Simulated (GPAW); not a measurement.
# ZnS (Wurtzite-2H): convergence and level of theory in optics

Aim: to see which settings the spectrum of ZnS (Wurtzite-2H) depends on, and what each costs. The cell comes from an older database entry, whose edges can differ from later determinations, mostly by under a per cent.

Main program and level: GPAW 26.7.0; DFT, PBE, plane-wave PAW (GPAW data sets), scalar-relativistic, RPA, optical limit.

The database entry behind the starting cell differs from later determinations by our own check (about 0.4 % short), so it need not match the best structure at ambient conditions.

## (1) The structure

It takes space group P6_3mc (No. 186, hexagonal). Conventional cell: a = 3.811 Å, b = 3.811 Å, c = 6.234 Å, α = 90.00°, β = 90.00°, γ = 120.00°. Nearest to Zn lie 4 S at 2.31 to 2.40 Å. Nearest to S lie 4 Zn at 2.31 to 2.40 Å. Farther neighbours and most contacts between anions are not listed.

As a file:

```cif
data_structure
_symmetry_space_group_name_H-M 'P6_3mc'
_symmetry_Int_Tables_number 186
_cell_length_a 3.8110
_cell_length_b 3.8110
_cell_length_c 6.2340
_cell_angle_alpha 90.000
_cell_angle_beta 90.000
_cell_angle_gamma 120.000
_cell_volume 78.41
loop_
_atom_site_label
_atom_site_type_symbol
_atom_site_symmetry_multiplicity
_atom_site_Wyckoff_symbol
_atom_site_fract_x
_atom_site_fract_y
_atom_site_fract_z
_atom_site_occupancy
Zn1 Zn 2 b 0.66667 0.33333 0.50000 1
S1 S 2 b 0.66667 0.33333 0.88500 1
```

## (2) Bands for the response

At the fixed density, many empty bands are solved on the mesh of the response, since the spectrum sums over them.

This step: DFT, PBE, plane-wave PAW (GPAW data sets), scalar-relativistic, bands at fixed density (GPAW 26.7.0).

The input, nscf.py:

```python
from ase.dft.bandgap import bandgap
from gpaw import GPAW, FermiDirac

calc = GPAW('gs.gpw').fixed_density(kpts={'size': (12, 12, 6), 'gamma': True}, nbands=67, convergence={'bands': 61},
                                    occupations=FermiDirac(0.001), txt='nscf.txt')
print('gap (eV)', bandgap(calc, output=None)[0])
print('direct gap (eV)', bandgap(calc, direct=True, output=None)[0])
print('top band over the Fermi level (eV)', min(calc.get_eigenvalues(kpt=k)[60] for k in range(len(calc.get_ibz_k_points()))) - calc.get_fermi_level())
calc.write('full.gpw', mode='all')
```

Command:

```sh
OMP_NUM_THREADS=1 python nscf.py
```

Numbers of over 12 decimals in the logs are rounded to 6 here.

The program printed:

```text
Diagonalizing LCAO Hamiltonian
Converting LCAO to pw mode
convergence criteria:
- Maximum integral of absolute [eigenst]ate change: 4e-08 eV^2 / valence electron
maximum number of iterations: 150

SCF iterations
|iter     |      energy | eigst |  dens |
|iter:   1||             | +4.00 |       |
|iter:   2||             | +2.76 |       |
|iter:   3||             | +1.97 |       |
[...]
|iter:  18||             | -7.05 |       |
|iter:  19||             | -7.30 |       |
|iter:  20||             | -7.55c|       |
SCF steps: 20
  __  _  _
 | _ |_)|_||  |
 |__||  | ||/\| - 26.7.0

Versions:
  Python: 3.12.14
  ASE:    3.29.0
  Numpy:  2.5.5
  Scipy:  1.18.1
  Libxc:  7.0.0

Input parameters:
  mode=PW(ecut=550.0),
  convergence={'bands': 61},
  gpts=array([21, 21, 35]),
  kpts=MonkhorstPack(size=(12, 12, 6), gamma=True),
  maxiter=150,
  nbands=67,
  occupations=Occupations(name='fermi-dirac', width=0.001, fixmagmom=False),
  parallel={},
  xc=XC(name='PBE')

--- standard output ---
gap (eV) 2.243011
direct gap (eV) 2.243011
top band over the Fermi level (eV) 30.939123
```

Elapsed: 8.9 min, on 1 thread of Arm Neoverse V1, shared host; peak memory 0.46 GiB.

Numbers from this step:

```
gap on the k-mesh      : 2.243 eV
direct gap on the mesh : 2.243 eV
```

## (3) Dielectric function, RPA

Local fields let the induced charge screen the field inside the cell, which as a rule lowers ε, most along directions where the density is uneven.

This step: DFT, PBE, plane-wave PAW (GPAW data sets), scalar-relativistic, RPA, optical limit (GPAW 26.7.0).

The input, df.py:

```python
from gpaw.response.df import DielectricFunction

df = DielectricFunction('full.gpw', frequencies={'type': 'nonlinear', 'domega0': 0.03, 'omega2': 8},
                        ecut=70,
                        eta=0.12,
                        nbands=61,
                        txt='df.txt')
for direction in ['x', 'z']:
    df.get_dielectric_function(xc='RPA', direction=direction, filename=f'df_{direction}.csv')
```

Command:

```sh
OMP_NUM_THREADS=1 python df.py
```

The program printed:

```text
Using integrator: PointIntegrator
NonLinearFrequencyDescriptor(from 0.000 to 48.339 eV, 461 points)
Nonperiodic BCs:  [False False False]
Using integrator: PointIntegrator
NonLinearFrequencyDescriptor(from 0.000 to 48.339 eV, 461 points)
Nonperiodic BCs:  [False False False]

Calculating chi0 body with:
    Ground state adapter containing:
    Number of spins: 1
    Number of kpoints: 864
    Number of irreducible kpoints: 100
    Number of completely occupied states: 18
    Number of partially occupied states: 18

    Linear response parametrization:
    q_c: [0.0, 0.0, 0.0]
[...]
Calculating chi0 optical extensions with:
    Ground state adapter containing:
    Number of spins: 1
    Number of kpoints: 864
    Number of irreducible kpoints: 100
    Number of completely occupied states: 18
    Number of partially occupied states: 18

    Linear response parametrization:
    Number of frequency points: 461
    Planewave cutoff: 70.0
    Number of bands: 61
    Number of planewaves: 99
    Broadening (eta): 0.12
Integrating chi0 head and wings.

Symmetries of q_c:
    Direct symmetries (Uq -> q): 6
    Indirect symmetries (TUq -> q): 6
In total 12 allowed symmetries.

100 groups of equivalent kpoints. 88.425926% reduction.

Integral kind: spectral function wings
```

It took 66 s on 1 thread; peak memory 0.47 GiB.

Read-outs, printed or worked out from the files:

* electronic dielectric constant ε∞, mean over x, y and z (by symmetry where fewer were run): 5.514
* main peak of Im epsilon, first axis: 5.279 eV

The Im ε has structure finer than the step of the table below, so its rows give means over 0.25 eV, whole bins alone (the curve runs from 0 to 14.0 eV). Peaks (eV: height): E ∥ x 5.270: 9.75, 5.816: 9.52; E ∥ z 5.270: 11.4, 6.930: 7.53.

Values under the direct gap are tails of Lorentzian lines. Table of Im ε by photon energy; means over each step:

```
photon energy (eV)    E ∥ x    E ∥ z
              0.25  0.00882  0.00941
              0.50   0.0180   0.0193
              0.75   0.0281   0.0301
              1.00   0.0397   0.0428
              1.25   0.0540   0.0586
              1.50   0.0734   0.0807
              1.75    0.105    0.119
              2.00    0.194    0.229
              2.25    0.443    0.531
              2.50    0.459    0.680
              2.75     1.05     1.40
              3.00    0.981    0.757
              3.25     1.57     1.53
              3.50     1.40     1.76
              3.75     2.18     2.00
              4.00     2.87     2.36
              4.25     3.41     3.17
              4.50     4.99     4.95
              4.75     5.18     7.25
              5.00     6.39     8.35
              5.25     9.19     10.5
              5.50     7.77     8.87
              5.75     8.88     9.23
              6.00     7.90     6.79
              6.25     6.84     5.19
              6.50     7.28     5.65
              6.75     6.87     6.82
              7.00     7.13     7.29
              7.25     6.46     6.39
              7.50     5.99     5.78
              7.75     5.26     4.96
              8.00     4.92     4.50
              8.25     4.89     4.46
              8.50     4.71     4.69
              8.75     4.33     4.03
              9.00     3.82     3.75
              9.25     3.17     3.15
              9.50     2.94     2.87
              9.75     3.07     2.53
             10.00     3.17     2.86
             10.25     2.87     2.99
             10.50     2.86     2.82
             10.75     2.54     2.40
             11.00     2.33     2.18
             11.25     2.18     2.08
             11.50     2.05     1.87
             11.75     1.78     1.74
             12.00     1.61     1.48
             12.25     1.52     1.55
             12.50     1.41     1.48
             12.75     1.25     1.23
             13.00     1.25     1.10
             13.25     1.23     1.02
             13.50     1.07     1.01
             13.75    0.962     1.10
```

## (4) ALDA kernel with scissors of 2 eV

The adiabatic LDA kernel adds short-range exchange and correlation to the response; in crystals it binds no excitons.

This step: DFT, PBE, plane-wave PAW (GPAW data sets), scalar-relativistic, linear-response TDDFT with the ALDA kernel, optical limit (GPAW 26.7.0).

Changes to df.py since step 3:

```diff
@@ -6,4 +6,5 @@
                         nbands=61,
+                        eshift=2,
                         txt='df.txt')
 for direction in ['x', 'z']:
-    df.get_dielectric_function(xc='RPA', direction=direction, filename=f'df_{direction}.csv')
+    df.get_dielectric_function(xc='ALDA', direction=direction, filename=f'df_{direction}.csv')
```

Command:

```sh
OMP_NUM_THREADS=1 python df.py
```

The program printed:

```text
Using integrator: PointIntegrator
NonLinearFrequencyDescriptor(from 0.000 to 48.339 eV, 461 points)
Nonperiodic BCs:  [False False False]
Using integrator: PointIntegrator
NonLinearFrequencyDescriptor(from 0.000 to 48.339 eV, 461 points)
Nonperiodic BCs:  [False False False]

Calculating chi0 body with:
    Ground state adapter containing:
    Number of spins: 1
    Number of kpoints: 864
    Number of irreducible kpoints: 100
    Number of completely occupied states: 18
    Number of partially occupied states: 18

    Linear response parametrization:
    q_c: [0.0, 0.0, 0.0]
[...]
Calculating chi0 optical extensions with:
    Ground state adapter containing:
    Number of spins: 1
    Number of kpoints: 864
    Number of irreducible kpoints: 100
    Number of completely occupied states: 18
    Number of partially occupied states: 18

    Linear response parametrization:
    Number of frequency points: 461
    Planewave cutoff: 70.0
    Number of bands: 61
    Number of planewaves: 99
    Broadening (eta): 0.12
Integrating chi0 head and wings.

Symmetries of q_c:
    Direct symmetries (Uq -> q): 6
    Indirect symmetries (TUq -> q): 6
In total 12 allowed symmetries.

100 groups of equivalent kpoints. 88.425926% reduction.

Integral kind: spectral function wings
```

Run time: 76 s. Hardware: 1 thread; peak memory 1 GiB.

Numbers from this step:

```
electronic dielectric constant ε∞, mean over x, y and z (by symmetry where fewer were run) : 4.615
main peak of Im epsilon, first axis                                                        : 7.261 eV
```

The Im ε, E ∥ x has structure finer than the step of the table below, so its rows give means over 0.25 eV, whole bins alone (the curve runs from 0 to 14.0 eV). Peaks (eV: height): base run 5.270: 9.75, 5.816: 9.52; ALDA kernel with scissors of 2 eV 7.267: 10.6, 7.788: 10.1.

The runs together, line E ∥ x. The Im ε, E ∥ x by photon energy; means over each step:

```
photon energy (eV)  base run  ALDA kernel with scissors of 2 eV
              0.25   0.00882                            0.00338
              0.50    0.0180                            0.00681
              0.75    0.0281                             0.0104
              1.00    0.0397                             0.0141
              1.25    0.0540                             0.0180
              1.50    0.0734                             0.0223
              1.75     0.105                             0.0270
              2.00     0.194                             0.0322
              2.25     0.443                             0.0382
              2.50     0.459                             0.0452
              2.75      1.05                             0.0537
              3.00     0.981                             0.0641
              3.25      1.57                             0.0778
              3.50      1.40                             0.0973
              3.75      2.18                              0.131
              4.00      2.87                              0.225
              4.25      3.41                              0.486
              4.50      4.99                              0.518
              4.75      5.18                               1.14
              5.00      6.39                               1.10
              5.25      9.19                               1.74
              5.50      7.77                               1.58
              5.75      8.88                               2.48
              6.00      7.90                               3.25
              6.25      6.84                               3.98
              6.50      7.28                               5.73
              6.75      6.87                               5.89
              7.00      7.13                               7.41
              7.25      6.46                               10.1
              7.50      5.99                               8.32
              7.75      5.26                               9.49
              8.00      4.92                               8.12
              8.25      4.89                               7.14
              8.50      4.71                               7.55
              8.75      4.33                               7.20
              9.00      3.82                               7.40
              9.25      3.17                               6.69
              9.50      2.94                               6.15
              9.75      3.07                               5.41
             10.00      3.17                               5.10
             10.25      2.87                               5.05
             10.50      2.86                               4.89
             10.75      2.54                               4.44
             11.00      2.33                               3.86
             11.25      2.18                               3.24
             11.50      2.05                               3.05
             11.75      1.78                               3.23
             12.00      1.61                               3.35
             12.25      1.52                               3.04
             12.50      1.41                               2.98
             12.75      1.25                               2.55
             13.00      1.25                               2.31
             13.25      1.23                               2.16
             13.50      1.07                               2.01
             13.75     0.962                               1.75
```

ε∞ goes from 5.51 to 4.61 and the main peak goes from 5.28 to 7.26 eV, at about the same cost with the bands' step included (this step alone took 76 s, against 66 s). Kernel and scissors change together here, so their effects are mixed.

## (5) What came out

```
electronic dielectric constant ε∞, mean over x, y and z (by symmetry where fewer were run) (RPA) : 5.51
main peak of Im epsilon, first axis                                                              : 5.28 eV
```

In words: ε∞ moves in “ALDA kernel with scissors of 2 eV” (-16 %). On the mesh the gap is 2.24 eV and the least direct gap 2.24 eV. In the base spectrum excitons and phonon-assisted transitions are missing; PBE gaps are as a rule too small, which pulls the onset down and ε∞ up. The sum runs over mesh points, so small or evenly spaced maxima can still be ripples of the mesh. In this version of GPAW the matrix elements of the optical limit are incomplete, which can lower ε − 1 by up to a tenth where first-row anions or d states rule, and shift it by more in d metals.

[Machine, clock and banner lines and Python warnings are left out of the logs.]

[Logs are printed without paths, hosts, clocks, repeated set-up lines and the standing remarks that a program may print on its own settings, such as how far it seeks lower states.]

[Hosts, paths, dates, database ids (printed as entryN), source tags and the programs' standing remarks are cut or masked in the printed files.]
